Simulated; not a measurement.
# FeB: which magnetic order is lowest, part 2 of 2

Aim: find out whether FeB carries moments, and which collinear order costs least.

Plane-wave spin-polarised DFT; first run at PBEsol; each input names its own settings.

So far, largest site moment (μB): step 2 (run 1 (ferro ++)) 1.46; step 3 (order 2, typed as antiferro +−) 1.13; step 4 (order 3, typed as antiferro q=(1/2,1/2,0) +−+−) 1.15.

**5. Run 4 (antiferro q=(1/2,1/2,0) +−−+)**

Level of this step: PBEsol; plane-wave spin-polarised DFT, collinear, PAW, self-consistent single point; PAW set soft_1.

The density is converged from the given moments; the state reached depends on that start.

The cell is doubled to 8 atoms to hold this order.

File input.yaml:

```yaml
crystal:
  lattice:
    - [2.90490244, -7.58379058, 0.0]
    - [2.90490244, 0.0, 0.0]
    - [0.0, 0.0, 2.92077102]
  atoms:
    - { symbol: Fe, position: [0.35423014, 0.14576986, 0.75], spin: 2.8 }
    - { symbol: Fe, position: [0.85423014, 0.14576986, 0.75], spin: -2.8 }
    - { symbol: Fe, position: [0.64576986, 0.85423014, 0.25], spin: -2.8 }
    - { symbol: Fe, position: [0.14576986, 0.85423014, 0.25], spin: 2.8 }
    - { symbol: B, position: [0.06660974, 0.43339026, 0.75] }
    - { symbol: B, position: [0.56660974, 0.43339026, 0.75] }
    - { symbol: B, position: [0.93339026, 0.56660974, 0.25] }
    - { symbol: B, position: [0.43339026, 0.56660974, 0.25] }
magnetization:
  spin_polarized: true
kpoints:
  mp_grid: { grid: [7, 14, 14] }
hamiltonian:
  xc: pbesol
  pseudopotentials: { kind: paw, paw: { folder: soft_1 }, xc_functional: pbe }
scf:
  occupations: { method: fermi_dirac, width: 0.1 }
  lower_state_search: "off"
checkpoint:
  write: ground.run
  compress: false
  write_wavefunctions: false
  write_every: 100000
```

Started as:

```sh
$ dft run input.yaml --threads 4 --pin off --max-ram 8192MiB --backend cpu --events-out ev --progress --plain --runs-dir out
```

Numbers of over 12 decimals in the logs are rounded to 6 here.

The program printed:

```text
[...]
Crystal: 8 atoms, lattice volume = 64.345 Å³
Basis set: ecut = 420 eV, 1245 PW (Γ)
Bands: 53, of which v1, the nominal top of the filled ones, is band 38 counted from 1 (37 counted from 0)
Symmetry: 8 space group operations
[...]
k-points: 256 of 1372
[...]
Starting moments: Σ|m| = 11.2 μB on 4 of 8 sites
[...]
Per-site moments (μB) at R_I (Å): [(1.376131, 0.884977), (-1.376131, 0.884977), (-1.376131, 0.884977), (1.376131, 0.884977), (-0.016146, 0.732516), (0.016146, 0.732516), (0.016146, 0.732516), (-0.016146, 0.732516)]
Free energy (F): -18409.636973 eV
[...]
Internal energy: -18409.429921 eV  (E = F + TS)
E sigma→0 (E₀):  -18409.533447 eV
Entropy (-TS):   -0.207052 eV (-25.881 meV/atom)
Fermi energy:    18.140800 eV
[...]
[key lines of the parts left out:]
SCF converged after 17 iterations
Magnetization: 0.0000 μB (38.0000 up, 38.0000 down)
```

It took 26 s on 4 threads of Arm Neoverse V1, shared host; peak memory 1.1 GiB; 1.7 min of CPU time.

The run ends antiferromagnetic, with moments up to 1.38 μB, 5.55 meV an atom above the first run in free energy.

**6. Start 5: antiferro q=(1/2,1/2,1/2) +−+−**

The cell is doubled to 8 atoms to hold this order.

This run holds the same structure in another cell (c 2.921 → 5.002 Å, α 90.0 → 73.1°, β 90.0 → 35.7°).

input.yaml, the sections that differ from step 5:

```yaml
crystal:
  lattice:
    - [2.90490244, -7.58379058, 0.0]
    - [2.90490244, 0.0, 0.0]
    - [1.45245122, -3.79189529, 2.92077102]
  atoms:
    - { symbol: Fe, position: [0.97923014, 0.14576986, 0.75], spin: 2.8 }
    - { symbol: Fe, position: [0.47923014, 0.14576986, 0.75], spin: -2.8 }
    - { symbol: Fe, position: [0.52076986, 0.85423014, 0.25], spin: 2.8 }
    - { symbol: Fe, position: [0.02076986, 0.85423014, 0.25], spin: -2.8 }
    - { symbol: B, position: [0.69160974, 0.43339026, 0.75] }
    - { symbol: B, position: [0.19160974, 0.43339026, 0.75] }
    - { symbol: B, position: [0.80839026, 0.56660974, 0.25] }
    - { symbol: B, position: [0.30839026, 0.56660974, 0.25] }
# magnetization, kpoints, hamiltonian, scf, checkpoint: as in step 5
```

The program printed:

```text
[...]
Crystal: 8 atoms, lattice volume = 64.345 Å³
Basis set: ecut = 420 eV, 1261 PW (Γ)
Bands: 53, of which v1, the nominal top of the filled ones, is band 38 counted from 1 (37 counted from 0)
Symmetry: 4 space group operations
[...]
k-points: 372 of 1372
[...]
Starting moments: Σ|m| = 11.2 μB on 4 of 8 sites
[...]
Per-site moments (μB) at R_I (Å): [(1.059536, 0.884977), (-1.059536, 0.884977), (1.059536, 0.884977), (-1.059536, 0.884977), (0.00312292, 0.732516), (-0.00312292, 0.732516), (0.00312292, 0.732516), (-0.00312292, 0.732516)]
Free energy (F): -18409.289163 eV
[...]
Internal energy: -18409.009920 eV  (E = F + TS)
E sigma→0 (E₀):  -18409.149541 eV
Entropy (-TS):   -0.279243 eV (-34.905 meV/atom)
Fermi energy:    17.991083 eV
[...]
[key lines of the parts left out:]
SCF converged after 19 iterations
Magnetization: 0.0000 μB (38.0000 up, 38.0000 down)
```

Wall time 42 s (4 threads); peak memory 1.5 GiB; 2.8 min of CPU time.

The run ends antiferromagnetic, with moments up to 1.06 μB, 49.0 meV an atom above the first run in free energy.

**7. The states side by side**

Lowest of the starts tried; no proof of the ground state. Ranking, by row:

```tsv
typed order	final state	order kept	energy over the lowest (meV an atom)	energy (meV a magnetic atom)	largest moment (μB)	net moment (μB a cell)	atoms
ferro ++	ferromagnetic	yes	0	0	1.462	2.908	4
antiferro q=(1/2,1/2,0) +--+	antiferromagnetic	yes	5.547	11.1	1.376	0	8
antiferro q=(1/2,1/2,0) +-+-	antiferromagnetic	yes	31.05	62.1	1.147	0	8
antiferro +-	antiferromagnetic	yes	31.95	63.89	1.127	0	4
antiferro q=(1/2,1/2,1/2) +-+-	antiferromagnetic	yes	49.02	98.05	1.06	0	8
```

**8. Check by the couplings**

Couplings from a run on the lowest state (constrained moments), the nearest shells, then any above a tenth of the largest J:

```tsv
pair	distance (Å)	mean J (meV)	range within the shell (meV)
Fe–Fe	2.60	7.80	0
Fe–Fe	2.65	9.88	0
Fe–Fe	2.90	12.4	0
Fe–Fe	2.92	12.6	0
Fe–Fe	3.93	-3.22	0
Fe–Fe	4.06	-1.20	0
Fe–Fe	4.12	-0.0821	0
Fe–Fe	4.86	-0.648	0
Fe–Fe	5.84	1.50	0
```

With E = −Σ J e·e over ordered pairs, summed pair by pair out to 9.11 Å, the orders cost (meV a magnetic atom):

```tsv
typed order	self-consistent	from the couplings
ferro ++	0.0	0.0
antiferro q=(1/2,1/2,0) +--+	11.1	17.9
antiferro q=(1/2,1/2,0) +-+-	62.1	66.6
antiferro +-	63.9	83.9
antiferro q=(1/2,1/2,1/2) +-+-	98.0	90.8
```

**9. Outcome**

| Item | Value |
| --- | --- |
| lowest state found | ferromagnetic (typed ferro ++) |
| largest site moment in that state | 1.46 μB |
| net moment a cell in that state | 2.91 μB |
| next state | antiferromagnetic, 11.1 meV a magnetic atom higher |

What this shows: Of the runs that finished, the ferromagnetic state from the start «ferro ++» lies lowest, with moments up to 1.46 μB, 11 meV a magnetic atom below the next, an antiferromagnetic state. The couplings rank the orders as the self-consistent runs do; the largest miss is 20.0 meV, on an order at 63.9 meV. These are free energies at a smearing of 0.1 eV; extrapolated to zero width the step to the next state is 12.8 meV a magnetic atom.

**Limits.** Only free energies at a smearing of 0.1 eV are compared; with states at the Fermi level the differences shift at zero width. Only 5 distinct collinear end states were compared; further patterns, canted and longer-period orders are not in the ranking. The cell is a computed entry of a database, at its computed volume; whether it is the phase that this substance takes at low temperature was not checked, so the results belong to this structure alone. The program's own search for lower states was off in the run that this rests on.

[Logs and program files are shortened in this print: banners, set-up blocks, solver, clock and traceback lines can be left out without a mark of their own.]

[Logs are printed without paths, hosts, clocks, repeated set-up lines and the standing remarks that a program may print on its own settings, such as how far it seeks lower states.]

[Hosts, paths, dates, database ids (printed as entryN), source tags and the programs' standing remarks are cut or masked in the printed files.]

[Where a cell is said to come from a database of computed structures, the database is the Materials Project.]
